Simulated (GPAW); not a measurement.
Two runs on PbO (P4/nmm).

The database entry behind the starting cell differs from later determinations by our own check (c about 1 % long), so it need not match the best structure at ambient conditions.

```xyz
4
Lattice="3.9600 0.0000 0.0000 0.0000 3.9600 0.0000 0.0000 0.0000 5.0700" Properties=species:S:1:pos:R:3 pbc="T T T"
Pb    0.0000    1.9800    1.2093
Pb    1.9800    0.0000    3.8607
O     0.0000    0.0000    0.0000
O     1.9800    1.9800    0.0000
```

The cell and positions come from the Crystallography Open Database and are kept as given unless a step says otherwise. Spin-orbit coupling is left out unless a run names it.

The first (GPAW, G0W0 on PBE, PAW, 4×4×4 mesh, 331 bands, screening to 150 eV, Godby-Needs plasmon pole) moved the gap on the mesh from 1.10 eV to 1.41 eV.

Q: What gap does the second give (GPAW, G0W0 on PBE, PAW, 4×4×4 mesh, 331 bands, screening to 150 eV, full frequency, Hilbert transform)?

1.48 eV, that is +0.07 eV from the first. These two treatments agree here; that need not hold for other pole counts or grids.

These stock PAW sets were not made for GW.

In the G0W0 run levels were corrected at 2 k points alone, so a gap called «on the mesh» is the least over those, and an edge elsewhere would be missed.

Wall times in the study that this comes from, which may hold more runs than are used here (GPAW, PBE, PbO, 4 atoms, cutoff 600 eV), all on 8 MPI ranks of AMD EPYC 7B13 (Zen 3), shared host:

| run | k-mesh | bands | screening cutoff | frequencies | wall time |
| --- | --- | --- | --- | --- | --- |
| SCF | 6×6×6 | – | – | – | 11 s |
| states at fixed density | 4×4×4 | 723 | – | – | 40 s |
| G0W0 | 4×4×4 | 331 | 150 eV | plasmon pole | 3.8 min |
| G0W0 | 4×4×4 | 331 | 150 eV | full frequency | 6.6 min |

Each time is that of one step. Some steps read the files of earlier runs, which need not all be listed here.

[Paths, hosts, dates, memory and timing lines, banners, echoed tables and standing remarks are left out of the program output.]

[Logs are printed without paths, hosts, clocks, repeated set-up lines and the standing remarks that a program may print on its own settings, such as how far it seeks lower states.]

[Runs of the session that timed out or met a known fault of the program may be left out.]

[Hosts, paths, dates, database ids (printed as entryN), source tags and the programs' standing remarks are cut or masked in the printed files.]
